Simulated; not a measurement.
# Bands by layer and vacuum level of monolayer Gd2CCl2, part 5 of 5

How far below the vacuum do the levels of monolayer Gd2CCl2 lie, and where along the normal do they sit?

DFT, PBEsol+U, plane-wave PAW, default files, scalar-relativistic (the session's first sound run).

So far, gap on the path (eV): step 5 (with spin–orbit coupling) 0.338.

## (8) Spin texture

This step: DFT, PBEsol+U, plane-wave PAW, default files, with spin-orbit coupling.

With spinors each state has a spin direction, which spin-resolved photoemission measures; a small grid round the zone centre shows its winding.

input.yaml

```yaml
crystal:
  lattice:
    - [3.6948951391, 0.0, 0.0]
    - [-1.8474475696, 3.1998730548, 0.0]
    - [0.0, 0.0, 21.32448798]
  atoms:
    - { symbol: Cl, position: [0.3333333333, 0.6666666667, 0.6458466268] }
    - { symbol: Gd, position: [0.6666666667, 0.3333333333, 0.5639716612], spin: 7.0, spin_axis: [0, 0, 1] }
    - { symbol: C, position: [0.0, 0.0, 0.5] }
    - { symbol: Gd, position: [0.3333333333, 0.6666666667, 0.4360283388], spin: 7.0, spin_axis: [0, 0, 1] }
    - { symbol: Cl, position: [0.6666666667, 0.3333333333, 0.3541533732] }
magnetization:
  noncollinear: true
  spin_orbit: true
kpoints:
  mp_grid: { grid: [12, 12, 1] }
  band_path:
    path:
      - [-0.2352243, -0.0860981, 0.0]
      - [-0.1764182, -0.1155011, 0.0]
      - [-0.1176122, -0.1449042, 0.0]
      - [-0.0588061, -0.1743072, 0.0]
      - [0.0, -0.2037102, 0.0]
      - [0.0588061, -0.2331133, 0.0]
      # [... 73 more points ...]
      - [0.1764182, 0.1155011, 0.0]
      - [0.2352243, 0.0860981, 0.0]
    npoints: 1
scf:
  occupations: { method: fermi_dirac, width: 0.02 }
  n_extra_bands: 16
hamiltonian:
  xc: pbesol
  pseudopotentials: { kind: paw_fr }
  hubbard: [{ species: Gd, l: f, u_eff: 6 }]
output:
  forces: true
  write_potential: true
  volumetric_format: []
  fatbands: true
```

The run is started by

```
$ dft run input.yaml --threads 4 --pin off --max-ram 12288MiB --backend cpu --events-out ev --progress --plain --runs-dir out
```

Numbers of over 12 decimals in the logs are rounded to 6 here.

Log:

```text
[...]
Crystal: 5 atoms, lattice volume = 252.124 Å³
Basis set: ecut = 420 eV, 4955 PW (Γ), exchange–correlation on 50×50×288 points (8 copies of the dense FFT grid, shifted against one another)
Bands: 70, of which v1, the nominal top of the filled ones, is band 54 counted from 1 (53 counted from 0)
Symmetry: 6 space group operations + 6 with time reversal
[...]
k-points: 19 of 144 (time reversal used)
Projection manifold: j_resolved (fully-relativistic pseudo-atomic orbitals)
[...]
Starting moments: Σ|m| = 14 μB on 2 of 5 sites
[...]
SCF iter   1: F=—  HF=-20850.195078 eV  |F-HF|=—  |Δ(HF+E_count)|=         —  Δρ=2.72e-1  dr2=2.33e1  dr2_m=4.29e1  ethr=3.10e-3  |M|=1.40e1 ∫|m|=1.47e1 μB  |m|>n=3.1e-1 m-floor=3.1e-1 τ_xc=7.3e-15 mc-row=3.1e-1 uncertified=22  β_m=1.00  ⟨swp⟩=8.1  Hψ=6961  notcnv=0  defer=53
[...]
SCF iter  14: F=-20851.214400 eV  HF=-20851.214400 eV  |F-HF|=5.64e-9  |Δ(HF+E_count)|=   3.31e-7  Δρ=2.04e-6  dr2=1.53e-8  dr2_m=8.67e-10  ethr=8.69e-11  |M|=1.39e1 ∫|m|=1.44e1 μB  |m|>n=0.0e0 m-floor=0.0e0 τ_xc=5.6e-4 mc-row=0.0e0 uncertified=570  ⟨swp⟩=16.2  Hψ=12600  notcnv=0
SCF 1 converged in 14 iterations: F = -20851.214400 eV  dr2 = 1.53e-8
[...]
SCF converged after 14 iterations
Magnetization: |M| = 13.8973 μB,  M = (+0.0000, -0.0000, +13.8973) μB
Absolute magnetization: 14.3541 μB (∫|m|, with the PAW one-centre terms)
  site 0: m = (-0.0000, +0.0000, -0.0228) μB, |m| = 0.0228 μB  (R = 1.14 Å)
  site 1: m = (+0.0000, -0.0000, +6.8844) μB, |m| = 6.8844 μB  (R = 1.04 Å)
  site 2: m = (-0.0000, +0.0000, -0.1679) μB, |m| = 0.1679 μB  (R = 1.04 Å)
  site 3: m = (+0.0000, -0.0000, +6.8844) μB, |m| = 6.8844 μB  (R = 1.04 Å)
  site 4: m = (-0.0000, +0.0000, -0.0228) μB, |m| = 0.0228 μB  (R = 1.14 Å)
Free energy (F): -20851.214400 eV
[...]
Internal energy: -20851.214397 eV  (E = F + TS)
E sigma→0 (E₀):  -20851.214399 eV
Entropy (-TS):   -0.000003 eV (-0.001 meV/atom)
Fermi energy:    0.840028 eV
[...]
--- Hubbard shell moments (per corrected site; Tr N, ν in electrons; μ in μ_B) ---
[...]
--- Forces (eV/Å), atoms counted from 1 ---
  atom   1  Cl     0.00000000     0.00000000     0.04695238
  atom   2  Gd    -0.00000000    -0.00000000     0.08120542
  atom   3  C     -0.00000000     0.00000000     0.00000000
  atom   4  Gd     0.00000000     0.00000000    -0.08120542
  atom   5  Cl    -0.00000000    -0.00000000    -0.04695238
  max |Σ_I F_I| component: 2.08e-17 eV/Å
--- Band table (eV; the first three rows and the last of 19) ---
  k-point 0: bands = [... 50 lower, 0.4385, 0.4532, 0.6115, 0.6157, 3.1231, 3.2044, 3.3432, 3.8575, ... 12 higher]
  k-point 1: bands = [... 50 lower, 0.3159, 0.4154, 0.4395, 0.5799, 2.9209, 3.3143, 3.4176, 3.5152, ... 12 higher]
  k-point 2: bands = [... 50 lower, 0.0663, 0.0893, 0.4399, 0.5292, 2.4082, 2.9231, 3.6743, 3.7381, ... 12 higher]
  k-point 18: bands = [... 50 lower, -0.2050, -0.0664, 0.3039, 0.4192, 3.6432, 3.9937, 4.0548, 4.1166, ... 12 higher]
Occupation matrices written to <dir>
```

Run time: 2.5 min. Hardware: 4 threads of Intel Xeon Platinum 8488C (Sapphire Rapids), shared host; peak memory 3.8 GiB; 9.9 min of CPU time.

This step gave:

| Property | Result |
| --- | --- |
| free energy | -20851.2144 eV |
| Fermi energy | 0.8400 eV |
| magnetization | 13.90 μB |
| absolute magnetization | 14.35 μB |
| symmetry operations | 6 |

Band 54 along the map's middle row and column:

```tsv
kx (1/Å)	ky (1/Å)	E (eV)	<σx>	<σy>	<σz>
0.00	-0.40	-0.14	0.00	0.04	0.99
0.00	-0.30	-0.13	0.00	0.04	0.99
0.00	-0.20	-0.10	0.00	0.03	0.99
0.00	-0.10	-0.06	0.00	0.03	1.00
-0.40	0.00	-0.27	0.00	-0.02	0.98
-0.30	0.00	-0.18	0.00	-0.03	0.99
-0.20	0.00	-0.11	0.00	-0.03	0.99
-0.10	0.00	-0.06	0.00	-0.02	1.00
0.00	0.00	-0.05	0.00	0.00	1.00
0.10	0.00	-0.06	0.00	-0.02	1.00
0.20	0.00	-0.11	0.00	-0.03	0.99
0.30	0.00	-0.18	0.00	-0.03	0.99
0.40	0.00	-0.27	0.00	-0.02	0.98
0.00	0.10	-0.06	0.00	0.03	1.00
0.00	0.20	-0.10	0.00	0.03	0.99
0.00	0.30	-0.13	0.00	0.04	0.99
0.00	0.40	-0.14	0.00	0.04	0.99
```

Over the map, band 54 has a mean tangential spin of +0.00, a mean radial spin of +0.00 and a mean |σz| of 0.99, mostly out of the plane. Bands are counted by energy, so a crossing mixes characters, and in degenerate pairs only the sum is defined.

## (9) Outcome

```json
{
  "work function": "5.56 eV"
}
```

**Reading.** The Fermi level of monolayer Gd2CCl2 lies 5.56 eV below the vacuum. At 21.2 eV the valence spectrum has its highest listed peaks within 10.8 eV at 0.7 eV (mixed, C 2p leading) and 3.8 eV (Cl 3p). At 1486.7 eV the valence spectrum has its highest listed peak within 13 eV at 6.8 eV (Gd 4f). The shell named is the one with most of the intensity, cross sections included, not always the one with most states there. The state is magnetic, reached from one typed start. Band theory can't give the multiplets or the screened and unscreened peaks that open f shells show in photoemission, so the f part is a rough guide. Small or evenly spaced maxima in the DOS and spectra can be ripples of the k-mesh.

[Logs are printed without paths, hosts, clocks, repeated set-up lines and the standing remarks that a program may print on its own settings, such as how far it seeks lower states.]

[Hosts, paths, dates, database ids (printed as entryN), source tags and the programs' standing remarks are cut or masked in the printed files.]

[Maps of the electrostatic potential energy from the program leave out the sawtooth potential of an applied field or a dipole correction, so their vacuum need not be flat; work functions include it.]
